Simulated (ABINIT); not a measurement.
# MoS2 (P6_3/mmc): G0W0 in ABINIT against the wavefunction cutoff in GW, part 2 of 2

Aim: move the wavefunction cutoff in GW of a G0W0 run on MoS2 (P6_3/mmc) over a wide range.

ABINIT 10.8.3; PBE and many-body steps on it, plane waves. Known limits of the many-body steps: not at the basis limit; no spin-orbit coupling; coarse k mesh.

So far. Step 2 (Screening, 6×6×1 mesh, 106 bands, screening to 130.6 eV): Local fields lower ε∞ by 11 %. On a Γ-centred mesh this coarse the value itself is usually too large, while a short band sum pulls it down. Step 5 (18 Ha): The gap on the mesh goes from 0.89 eV to 1.19 eV, a correction of +0.30 eV.

The database entry behind the starting cell differs from later determinations by our own check (about 0.3 % long), so it need not match the best structure at ambient conditions.

### Step 6. Screening, 6×6×1 mesh, 106 bands, screening to 130.6 eV

This step: RPA screening on PBE, plane waves, norm-conserving pseudopotentials.

The input, run.abi:

```
acell 3*1.0 Angstrom
rprim 
  3.169000000004 -0.000000000001 0.000000000000
  -1.584500000001 2.744434504597 0.000000000000
  0.000000000000 0.000000000000 12.324000000000
ntypat 2
znucl 42 16
natom 6
typat 1 1 2 2 2 2
xred 
  0.333333333333 0.666666666667 0.250000000000
  0.666666666667 0.333333333333 0.750000000000
  0.333333333333 0.666666666667 0.623000000000
  0.666666666667 0.333333333333 0.123000000000
  0.333333333333 0.666666666667 0.877000000000
  0.666666666667 0.333333333333 0.377000000000
pp_dirpath "pseudos"
pseudos "Mo.upf, S.upf"
ecut 36
ngkpt 6 6 1
nshiftk 1
shiftk 0 0 0
kptopt 1
chksymbreak 0
istwfk *1
occopt 1
irdwfk 1
optdriver 3
nband 106
ecuteps 4.8
inclvkb 2
awtr 1
symchi 1
ecutwfn 27
indata_prefix "in"
outdata_prefix "out"
tmpdata_prefix "tmp"
```

Run with:

```bash
$ OMP_NUM_THREADS=1 mpirun -n 8 abinit run.abi > log
```

The program printed:

```text
.Version 10.8.3 of ABINIT. v10.8.2 released Aug 2026.

 Symmetries : space group P6_3/m m c (#194); Bravais hP (primitive hexag.)
[... echo of the input left out ...]
== DATASET  1 ==================================================================
-   mpi_nproc: 8, omp_nthreads: 1 (-1 if OMP is not activated)

--- !DatasetInfo
iteration_state: {dtset: 1, }
dimensions: {natom: 6, nkpt: 7, mband: 106, nsppol: 1, nspinor: 1, nspden: 1, mpw: 4887, }
cutoff_energies: {ecut:  27.0, pawecutdg:  -1.0, }
[...]
--------------------------------------------------------------------------------
[... chi0 elements left out ...]
 For q-point:  0.000010 0.000020 0.000030
  dielectric constant =  14.4868
  dielectric constant without local fields =  16.2878

  Average fulfillment of the sum rule on Im[epsilon] for q-point    1 :     69.46  [%]
[... wings left out ...]
  q-point number  2        q = ( 0.166667, 0.000000, 0.000000) [r.l.u.]
--------------------------------------------------------------------------------
[... chi0 elements left out ...]
  Average fulfillment of the sum rule on Im[epsilon] for q-point    2 :     73.09  [%]

 [... 5 further q-points ...]
```

The job ended after 36 s (8 MPI ranks of Arm Neoverse V1, shared host; peak memory 1.7 GiB).

Numbers from this step:

| Item | Value |
| --- | --- |
| ε∞ with local fields, on this mesh, along the program's q direction | 14.49 |
| the same without local fields | 16.29 |
| plasma frequency | 25.86 eV |
| plane waves in the screening matrix | 341 |

### Step 7. 27 Ha

This step: G0W0 on PBE, plane waves, norm-conserving pseudopotentials.

run.abi: that of step 6 with these lines changed.

```diff
@@ -27,8 +27,19 @@
 irdwfk 1
-optdriver 3
+optdriver 4
 nband 106
+gwcalctyp 0
+ecutsigx 27
+symsigma 1
+nkptgw 3
+kptgw 
+  0.0000000000 0.0000000000 0.0000000000
+  0.1666666667 0.1666666667 0.0000000000
+  0.3333333333 0.3333333333 0.0000000000
+bdgw 
+  25 28
+  25 28
+  25 28
 ecuteps 4.8
-inclvkb 2
-awtr 1
-symchi 1
+irdscr 1
+ppmodel 1
 ecutwfn 27
```

The program printed:

```text
.Version 10.8.3 of ABINIT. v10.8.2 released Aug 2026.

 Symmetries : space group P6_3/m m c (#194); Bravais hP (primitive hexag.)
[... echo of the input left out ...]
== DATASET  1 ==================================================================
-   mpi_nproc: 8, omp_nthreads: 1 (-1 if OMP is not activated)

--- !DatasetInfo
iteration_state: {dtset: 1, }
dimensions: {natom: 6, nkpt: 7, mband: 106, nsppol: 1, nspinor: 1, nspden: 1, mpw: 4887, }
cutoff_energies: {ecut:  27.0, pawecutdg:  -1.0, }
[...]
Band     E0 <VxcDFT>   SigX SigC(E0)      Z dSigC/dE  Sig(E)    E-E0       E
[...]
27   9.486 -17.610 -13.378  -2.848   0.776  -0.288 -16.536   1.074  10.560
       28   9.486 -17.610 -13.378  -2.848   0.776  -0.288 -16.536   1.074  10.560

== END DATASET(S) ==============================================================
================================================================================

 -outvars: echo values of variables after computation  --------
           etotal      0.0000000000E+00
            nband         106
             nkpt           7
          spgroup         194
 [... the other variables as echoed above ...]

 Calculation completed.
```

The job ended after 16 s (8 MPI ranks; peak memory 1.5 GiB; 2.2 min of CPU time).

Numbers from this step:

```
G0W0 gap on the points computed              : 1.192 eV
starting gap on the mesh                     : 0.8887 eV
k of the valence top                         : 0, 0, 0
k of the conduction bottom                   : 0.1667, 0.1667, 0
least direct G0W0 gap on the computed points : 2.183 eV
```

Against the run before, the gap moves by +0.000 eV.

### Step 8. Screening, 6×6×1 mesh, 106 bands, screening to 130.6 eV

This step: RPA screening on PBE, plane waves, norm-conserving pseudopotentials.

run.abi: that of step 7 with these lines changed.

```diff
@@ -27,20 +27,8 @@
 irdwfk 1
-optdriver 4
+optdriver 3
 nband 106
-gwcalctyp 0
-ecutsigx 27
-symsigma 1
-nkptgw 3
-kptgw 
-  0.0000000000 0.0000000000 0.0000000000
-  0.1666666667 0.1666666667 0.0000000000
-  0.3333333333 0.3333333333 0.0000000000
-bdgw 
-  25 28
-  25 28
-  25 28
 ecuteps 4.8
-irdscr 1
-ppmodel 1
-ecutwfn 27
+inclvkb 2
+awtr 1
+symchi 1
 indata_prefix "in"
```

The program printed:

```text
.Version 10.8.3 of ABINIT. v10.8.2 released Aug 2026.

 Symmetries : space group P6_3/m m c (#194); Bravais hP (primitive hexag.)
[... echo of the input left out ...]
== DATASET  1 ==================================================================
-   mpi_nproc: 8, omp_nthreads: 1 (-1 if OMP is not activated)

--- !DatasetInfo
iteration_state: {dtset: 1, }
dimensions: {natom: 6, nkpt: 7, mband: 106, nsppol: 1, nspinor: 1, nspden: 1, mpw: 7481, }
cutoff_energies: {ecut:  36.0, pawecutdg:  -1.0, }
[...]
--------------------------------------------------------------------------------
[... chi0 elements left out ...]
 For q-point:  0.000010 0.000020 0.000030
  dielectric constant =  14.4837
  dielectric constant without local fields =  16.2843

  Average fulfillment of the sum rule on Im[epsilon] for q-point    1 :     69.46  [%]
[... wings left out ...]
  q-point number  2        q = ( 0.166667, 0.000000, 0.000000) [r.l.u.]
--------------------------------------------------------------------------------
[... chi0 elements left out ...]
  Average fulfillment of the sum rule on Im[epsilon] for q-point    2 :     73.09  [%]

 [... 5 further q-points ...]
```

It took 50 s on 8 MPI ranks; peak memory 2.4 GiB.

Numbers from this step:

```yaml
eps_infinity_with_local_fields_on_this_mesh_along_the_program_s_q_direction: 14.48
the_same_without_local_fields: 16.28
plasma_frequency: 25.86 eV
plane_waves_in_the_screening_matrix: 341
```

### Step 9. 36 Ha

This step: G0W0 on PBE, plane waves, norm-conserving pseudopotentials.

run.abi: that of step 8 with these lines changed.

```diff
@@ -27,8 +27,19 @@
 irdwfk 1
-optdriver 3
+optdriver 4
 nband 106
+gwcalctyp 0
+ecutsigx 36
+symsigma 1
+nkptgw 3
+kptgw 
+  0.0000000000 0.0000000000 0.0000000000
+  0.1666666667 0.1666666667 0.0000000000
+  0.3333333333 0.3333333333 0.0000000000
+bdgw 
+  25 28
+  25 28
+  25 28
 ecuteps 4.8
-inclvkb 2
-awtr 1
-symchi 1
+irdscr 1
+ppmodel 1
 indata_prefix "in"
```

The program printed:

```text
.Version 10.8.3 of ABINIT. v10.8.2 released Aug 2026.

 Symmetries : space group P6_3/m m c (#194); Bravais hP (primitive hexag.)
[... echo of the input left out ...]
== DATASET  1 ==================================================================
-   mpi_nproc: 8, omp_nthreads: 1 (-1 if OMP is not activated)

--- !DatasetInfo
iteration_state: {dtset: 1, }
dimensions: {natom: 6, nkpt: 7, mband: 106, nsppol: 1, nspinor: 1, nspden: 1, mpw: 7481, }
cutoff_energies: {ecut:  36.0, pawecutdg:  -1.0, }
[...]
Band     E0 <VxcDFT>   SigX SigC(E0)      Z dSigC/dE  Sig(E)    E-E0       E
[...]
27   9.486 -17.609 -13.378  -2.848   0.776  -0.288 -16.536   1.073  10.559
       28   9.486 -17.609 -13.378  -2.848   0.776  -0.288 -16.536   1.073  10.559

== END DATASET(S) ==============================================================
================================================================================

 -outvars: echo values of variables after computation  --------
           etotal      0.0000000000E+00
            nband         106
             nkpt           7
          spgroup         194
 [... the other variables as echoed above ...]

 Calculation completed.
```

The job ended after 18 s (8 MPI ranks; peak memory 1.7 GiB; 2.4 min of CPU time).

This step gave:

| Property | Result |
| --- | --- |
| G0W0 gap on the points computed | 1.192 eV |
| starting gap on the mesh | 0.8887 eV |
| k of the valence top | 0, 0, 0 |
| k of the conduction bottom | 0.1667, 0.1667, 0 |
| least direct G0W0 gap on the computed points | 2.183 eV |

Against the run before, the gap moves by +0.000 eV.

### Step 10. The runs together

Times are wall times on 8 MPI ranks of Arm Neoverse V1, shared host, good to a factor of about two. A run's time includes the screening step that it read.

| run | mesh | bands | screening cutoff (eV) | DFT gap (eV) | gap on the mesh (eV) | direct (eV) | ε∞ used | time |
| --- | --- | --- | --- | --- | --- | --- | --- | --- |
| 10.8 Ha | 6×6×1 | 106 | 130.6 | 0.889 | 1.187 | 2.222 | 14.61 | 35 s |
| 18 Ha | 6×6×1 | 106 | 130.6 | 0.889 | 1.192 | 2.189 | 14.51 | 41 s |
| 27 Ha | 6×6×1 | 106 | 130.6 | 0.889 | 1.192 | 2.183 | 14.49 | 52 s |
| 36 Ha | 6×6×1 | 106 | 130.6 | 0.889 | 1.192 | 2.183 | 14.48 | 68 s |

### Step 11. Results

- 10.8 Ha: 1.187 eV
- 18 Ha: 1.192 eV
- 27 Ha: 1.192 eV
- 36 Ha: 1.192 eV
- known limits: not at the basis limit; no spin-orbit coupling; coarse k mesh

The setting moved: wavefunction cutoff in GW. From 10.8 Ha to 36 Ha the gap moves by +0.005 eV. It holds to 0.03 eV from 10.8 Ha on. Bands and screening cutoff are coupled, so a series along one setting does not show full convergence. The exchange cutoff follows the wavefunction cutoff here. Bands and cutoff are finite, so the gap is not at the basis limit. The miss can reach some tenths of an eV and take either sign; the mesh is an error of its own. In the G0W0 runs levels were corrected at 3 k points alone, so a gap called «on the mesh» is the least over those, and an edge elsewhere would be missed. The 6×6×1 mesh is coarse for this cell, which bears on the long-range parts of exchange and screening. The many-body steps are scalar-relativistic: spin-orbit coupling is not in them.

[Paths, hosts, dates, memory and timing lines, banners, echoed tables and standing remarks are left out of the program output.]

[Logs are printed without paths, hosts, clocks, repeated set-up lines and the standing remarks that a program may print on its own settings, such as how far it seeks lower states.]

[Runs of the session that timed out or met a known fault of the program may be left out.]

[Hosts, paths, dates, database ids (printed as entryN), source tags and the programs' standing remarks are cut or masked in the printed files.]

[G0W0 gaps are taken among the corrected bands and points alone; a level outside them can change the order at an edge.]

[Where the unnamed code stands beside ABINIT at settings called matched, ABINIT's density can come from a denser mesh and the files from another edition; pairs whose starting gaps differed by over 0.03 eV were left out, so agreement reads better than it is.]
